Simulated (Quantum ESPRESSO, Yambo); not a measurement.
# Quasiparticle gap of BN (Fmm2) in Yambo, part 2 of 3

Wanted: ground state, empty states, screening and self-energy for BN (Fmm2).

Quantum ESPRESSO 7.5 and Yambo 5.3.0; LDA and many-body steps on it, plane waves. Known limits of the many-body steps: not at the basis limit; coarse k mesh.

So far. Step 2 (Ground state): The gap is indirect, with the least direct gap 0.91 eV higher. Step 3 (Bands along the symmetry lines): The gap is 3.609 eV, −0.124 eV from the run before at this level.

## (4) Empty states on the mesh, 6×6×6 mesh, 227 bands

Level of this step: DFT, LDA, plane waves, norm-conserving pseudopotentials (Quantum ESPRESSO).

The sums over transitions need many empty states on a uniform mesh; this step solves for them.

Contents of pw.in:

```
&control
  calculation = 'nscf'
  prefix = 'x'
  outdir = 'o'
  pseudo_dir = 'pseudo'
/
&system
  ibrav = 0
  nat = 2
  ntyp = 2
  ecutwfc = 72.0
  nbnd = 227
  force_symmorphic = .true.
/
&electrons
  conv_thr = 1e-9
  electron_maxstep = 80
  diago_full_acc = .true.
  diago_thr_init = 5e-6
/
ATOMIC_SPECIES
  B 10.81 B.upf
  N 14.007 N.upf
CELL_PARAMETERS angstrom
  0.0000000000 3.4953158300 2.1660912400
  1.2516321000 -0.0000000000 2.1660912400
  1.2516321000 3.4953158300 0.0000000000
ATOMIC_POSITIONS crystal
  B 0.0000486500 0.0000486500 0.9999513500
  N 0.6666666667 0.6666666667 0.3333333333
K_POINTS automatic
  6 6 6 0 0 0
```

The run is started by

```sh
$ OMP_NUM_THREADS=1 mpirun -n 4 pw.x -nk 4 -in pw.in > pw.out
```

Log:

```text
[banner, memory and clock lines left out]
Program PWSCF v.7.5 starts

     Atomic positions and unit cell read from directory:
     o/x.save/

     Message from routine setup:
     using ibrav=0 with symmetry is DISCOURAGED, use correct ibrav instead

     G-vector sticks info

     bravais-lattice index     =            0
     lattice parameter (alat)  =       7.7707  a.u.
     unit-cell volume          =     127.8988 (a.u.)^3
     number of atoms/cell      =            2
     number of atomic types    =            2
     number of electrons       =         8.00
     number of Kohn-Sham states=          227
     kinetic-energy cutoff     =      72.0000  Ry
     charge density cutoff     =     288.0000  Ry
     Exchange-correlation= SLA  PW   NOGX NOGC
                           (   1   4   0   0   0   0   0)

     celldm(1)=   7.770701  celldm(2)=   0.000000  celldm(3)=   0.000000
     celldm(4)=   0.000000  celldm(5)=   0.000000  celldm(6)=   0.000000

     crystal axes: (cart. coord. in units of alat)
               a(1) = (   0.000000   0.850012   0.526763 )
               a(2) = (   0.304379  -0.000000   0.526763 )
               a(3) = (   0.304379   0.850012   0.000000 )

     reciprocal axes: (cart. coord. in units 2 pi/alat)
               b(1) = ( -1.642686  0.588227  0.949193 )
               b(2) = (  1.642686 -0.588227  0.949193 )
               b(3) = (  1.642686  0.588227 -0.949193 )
     Pseudo is Norm-conserving + core correction, Zval =  3.0
     Generated using ONCVPSP code by D. R. Hamann
     Using radial grid of 1498 points,  4 beta functions with:
     Pseudo is Norm-conserving + core correction, Zval =  5.0
     Generated using ONCVPSP code by D. R. Hamann
     Using radial grid of 1058 points,  4 beta functions with:
     B                 3.00    10.81000     B ( 1.00)
     N                 5.00    14.00700     N ( 1.00)

      4 Sym. Ops. (no inversion) found

   Cartesian axes

     site n.     atom                  positions (alat units)
         1        B      tau(   1) = (   0.3043795   0.8500121   0.0000513  )
         2        N      tau(   2) = (   0.3043795   0.8500121   0.7023509  )

     number of k points=    46
                       cart. coord. in units 2pi/alat
        k(    1) = (   0.0000000   0.0000000   0.0000000), wk =   0.0092593
        k(    2) = (   0.2737811   0.0980378  -0.1581989), wk =   0.0740741
        k(    3) = (   0.5475621   0.1960756  -0.3163977), wk =   0.0740741
[...]
[... 34 further rows ...]
        k(   45) = (   1.0951242  -0.5882269  -0.0000000), wk =   0.0185185
        k(   46) = (   0.0000000   0.0000000  -0.9491931), wk =   0.0092593

     Dense  grid:    10505 G-vectors     FFT dimensions: (  45,  25,  40)

     The potential is recalculated from file :
     o/x.save/charge-density

     Starting wfcs are    8 randomized atomic wfcs +  219 random wfcs

     Band Structure Calculation

     End of band structure calculation

          k = 0.0000 0.0000 0.0000 (  1301 PWs)   bands (ev):

   -13.6154  -0.4761   2.5951   2.6039   8.5819  15.5288  15.5888  16.8065
    18.5541  29.3835  30.3285  32.5846  34.4523  35.0926  37.4140  39.9656
    40.2758  40.9035  43.6879  46.6554  46.7247  50.8114  51.6003  52.0375
[...]
[... 17 further rows ...]
[...]
290.2684 290.9221 290.9225

          k = 0.2738 0.0980-0.1582 (  1334 PWs)   bands (ev):

[...]
[... 17 further rows ...]
[...]
288.6387 290.0687 290.7562

          k = 0.5476 0.1961-0.3164 (  1326 PWs)   bands (ev):

[...]
131.3657 132.3408 134.7508 135.1669 136.8007 138.2658 140.7829 141.3622
     [... 17 further rows ...]
   284.1679 285.0823 285.6713 286.2775 286.8013 287.4573 287.9617 289.4757
   290.9053 291.9826 292.2770

          k =-0.8213-0.2941 0.4746 (  1316 PWs)   bands (ev):

     [... further k-points ...]

     highest occupied, lowest unoccupied level (ev):     4.0346    7.7149

     XML data file, pseudopotentials, collected wavefunctions
```

Elapsed: 46 s, on 4 MPI ranks of Arm Neoverse V1, shared host; peak memory 0.3 GiB; 3.1 min of CPU time.

This step gave:

```
gap                                                           : 3.680 eV
k of the valence top                                          : -0.5, 0.3333, -0.1667
k of the conduction bottom                                    : 0, -0.5, -0.5
least direct gap                                              : 4.442 eV
k points computed                                             : 46
lowest point of the top converged band, above the valence top : 281.6864 eV
```

On this mesh the gap is 3.680 eV.

## (5) Conversion and set-up

This step: Yambo 5.3.0; conversion and set-up on LDA, plane waves, norm-conserving pseudopotentials.

The states are converted to the many-body program's format and the q mesh is built.

The run is started by

```sh
$ (cd o/x.save; p2y > p2y.log; mv SAVE ../..); yambo > setup.log
```

Log:

```text
 Yambo, version 5.3.0

 [02] CORE Variables Setup
 =========================

  [02.01] Unit cells
  ==================

  Cell kind             :  Unknown
  Atoms in the cell     :  B  N
  number of B  atoms    :  1
  number of N  atoms    :  1

  List of atomic masses
  Mass of B     :  10.81000
  Mass of N     :  14.00700

  List of atomic coordinates    : [cc]
  B1       :   2.36524      6.60519     0.398280E-3  order 1
  N1       :  2.365242  6.605190  5.457759  order 2

  Alat factors          :  6.605190  4.093319  6.605190 [a.u.]
  Direct lattice volume :  127.8988 [a.u.]
  Direct lattice vectors:  A[ 1 ]  A[ 2 ]  A[ 3 ]
   A[ 1 ]:  0.000000  1.613651  0.619713  [iru]
   0.000000  6.605190  4.093319  [cc]
   A[ 2 ]:  0.358088 -0.000000  0.619713  [iru]
   2.365242 -0.000000  4.093319  [cc]
   A[ 3 ]:  0.358088  1.613651  0.000000  [iru]
   2.365242  6.605190  0.000000  [cc]

  Recip. lattice volume :  1.939426 [a.u.]
  Recip. lattice vectors:  B[ 1 ]  B[ 2 ]  B[ 3 ]
   B[ 1 ]: -1.396303  0.309856  0.806826  [iku]
  -1.328233  0.475625  0.767493  [cc]
   B[ 2 ]:  1.396303 -0.309856  0.806826  [iku]
   1.328233 -0.475625  0.767493  [cc]
   B[ 3 ]:  1.396303  0.309856 -0.806826  [iku]
   1.328233  0.475625 -0.767493  [cc]

  [02.02] Symmetries
  ==================

  Inversion symmetry    : yes
  Spatial inversion     : no
  Inversion index       :   5
  K-space Time-reversal : yes
  Magnetic symmetries   : no
  Time-reversal derived K-space symmetries:   5   8
  Group table correct   : yes
  Symmetries units      :  [cc]

   [S 1]:   1.0000     -0.13414E-15  0.43947E-16  0.10448E-16   1.0000      0.58513E-17  0.81664E-17  0.42286E-16   1.0000
   [S 2]:  -1.0000      0.13414E-15  0.43947E-16 -0.10448E-16  -1.0000      0.58513E-17 -0.81664E-17 -0.42286E-16   1.0000
   [S 3]:   1.0000      0.13414E-15  0.43947E-16  0.10448E-16  -1.0000      0.58513E-17  0.81664E-17 -0.42286E-16   1.0000
   [S 4]:  -1.0000     -0.13414E-15  0.43947E-16 -0.10448E-16   1.0000      0.58513E-17 -0.81664E-17  0.42286E-16   1.0000
   [S*5]:  -1.0000      0.13414E-15 -0.43947E-16 -0.10448E-16  -1.0000     -0.58513E-17 -0.81664E-17 -0.42286E-16  -1.0000
   [S*6]:   1.0000     -0.13414E-15 -0.43947E-16  0.10448E-16   1.0000     -0.58513E-17  0.81664E-17  0.42286E-16  -1.0000
   [S*7]:  -1.0000     -0.13414E-15 -0.43947E-16 -0.10448E-16   1.0000     -0.58513E-17 -0.81664E-17  0.42286E-16  -1.0000
   [S*8]:   1.0000      0.13414E-15 -0.43947E-16  0.10448E-16  -1.0000     -0.58513E-17  0.81664E-17 -0.42286E-16  -1.0000

  [02.03] Reciprocal space
  ========================

  nG shells         :  1470
  nG charge         :  10505
  nG WFs            :  1975
  nC WFs            :  1339
  G-vecs. in first 80 shells:  [ Number ]
     1    3    5   13   17   19   27   31   33
    41   45   53   55   63   67   69   77   81
    85   89   97  105  109  117  119  123  127
[...]
K [13]         [rlu]: -0.42430E-17 -0.50000     -0.50000
[...]
K [14]         [rlu]:  0.16667     -0.10796E-16  0.16667
         WF components:  1320
  [... 31 further k-points ...]
  K [46]         [rlu]: -0.50000     -0.50000      0.15743E-16
         WF components:  1324

  [02.05] Energies & Occupations
  ==============================

  [X] === General ===
  [X] Electronic Temperature                        :  0.000000  0.000000 [eV K]
  [X] Bosonic    Temperature                        :  0.000000  0.000000 [eV K]
  [X] Finite Temperature mode                       : no
  [X] El. density                                   :  0.42210E+24 [cm-3]
  [X] Fermi Level                                   :  4.034550 [eV]

  [X] === Gaps and Widths ===
  [X] Conduction Band Min                           :  3.680383 [eV]
  [X] Valence Band Max                              :  0.000000 [eV]
  [X] Filled Bands                                  :   4
  [X] Empty Bands                                   :    5  227
  [X] Direct Gap                                    :  4.442459 [eV]
  [X] Direct Gap localized at k                     :  10
  [X] Indirect Gap                                  :  3.680383 [eV]
  [X] Indirect Gap between kpts                     :   45   13
  [X] Last valence band width                       :  4.042802 [eV]
  [X] 1st conduction band width                     :  5.561481 [eV]

  E @ K [ 1]:  [eV]
  -17.64990  -4.51067  -1.43945  -1.43062   4.54731  11.49420  11.55427  12.77192
  occ @ K [ 1]
[...]
E @ K [ 2]:  [eV]
[...]
occ @ K [ 2]
[...]
E @ K [ 3]:  [eV]
[...]
occ @ K [ 3]
[...]
E @ K [ 8]:  [eV]
[...]
occ @ K [ 8]
[...]
E @ K [ 9]:  [eV]
[...]
occ @ K [ 9]
[...]
E @ K [10]:  [eV]
[...]
occ @ K [10]
[...]
E @ K [11]:  [eV]
[...]
occ @ K [11]
[...]
E @ K [12]:  [eV]
[...]
occ @ K [12]
[...]
E @ K [13]:  [eV]
[...]
occ @ K [13]
[...]
E @ K [14]:  [eV]
[...]
occ @ K [14]
[...]
[... 31 further k-points ...]
  E @ K [46]:  [eV]
  -14.46825  -9.05794  -4.24859  -0.51954   5.68784   9.39543  11.82712  13.48173
  occ @ K [46]
   2.000000  2.000000  2.000000  2.000000  0.000000  0.000000  0.000000  0.000000

 [03] Transferred momenta grid and indexing
 ==========================================

 IBZ Q-points                                      :   46
 BZ  Q-points                                      :  216

 K/Q-points units:
 rlu = crystal or reduced units; cc = cartesian coordinates; iku = interal k-units

 Q [ 1]         [rlu]:  0.000000  0.000000  0.000000
 Q [ 2]         [rlu]: -0.82778E-16 -0.27266E-16  0.16667
 Q [ 3]         [rlu]: -0.12939E-15 -0.46124E-16  0.33333
[...]
Q [ 8]         [rlu]:  0.11082E-15  0.16667     -0.33333
 Q [ 9]         [rlu]:  0.73880E-16  0.16667     -0.16667
 Q [10]         [rlu]: -0.11772E-15  0.33333      0.33333
     [... 34 further rows ...]
 Q [45]         [rlu]:  0.500000  0.333333 -0.166667
 Q [46]         [rlu]: -0.50000     -0.50000     -0.21554E-16

  [03.01] X indexes
  =================

   [03.01.01] Sigma indexes
   ========================

 [06] Game Over & Game summary
```

(Continued in part 3 of 3.)

[Paths, hosts, dates, memory and timing lines, banners, echoed tables and standing remarks are left out of the program output.]

[Logs are printed without paths, hosts, clocks, repeated set-up lines and the standing remarks that a program may print on its own settings, such as how far it seeks lower states.]

[Runs of the session that timed out or met a known fault of the program may be left out.]

[Hosts, paths, dates, database ids (printed as entryN), source tags and the programs' standing remarks are cut or masked in the printed files.]
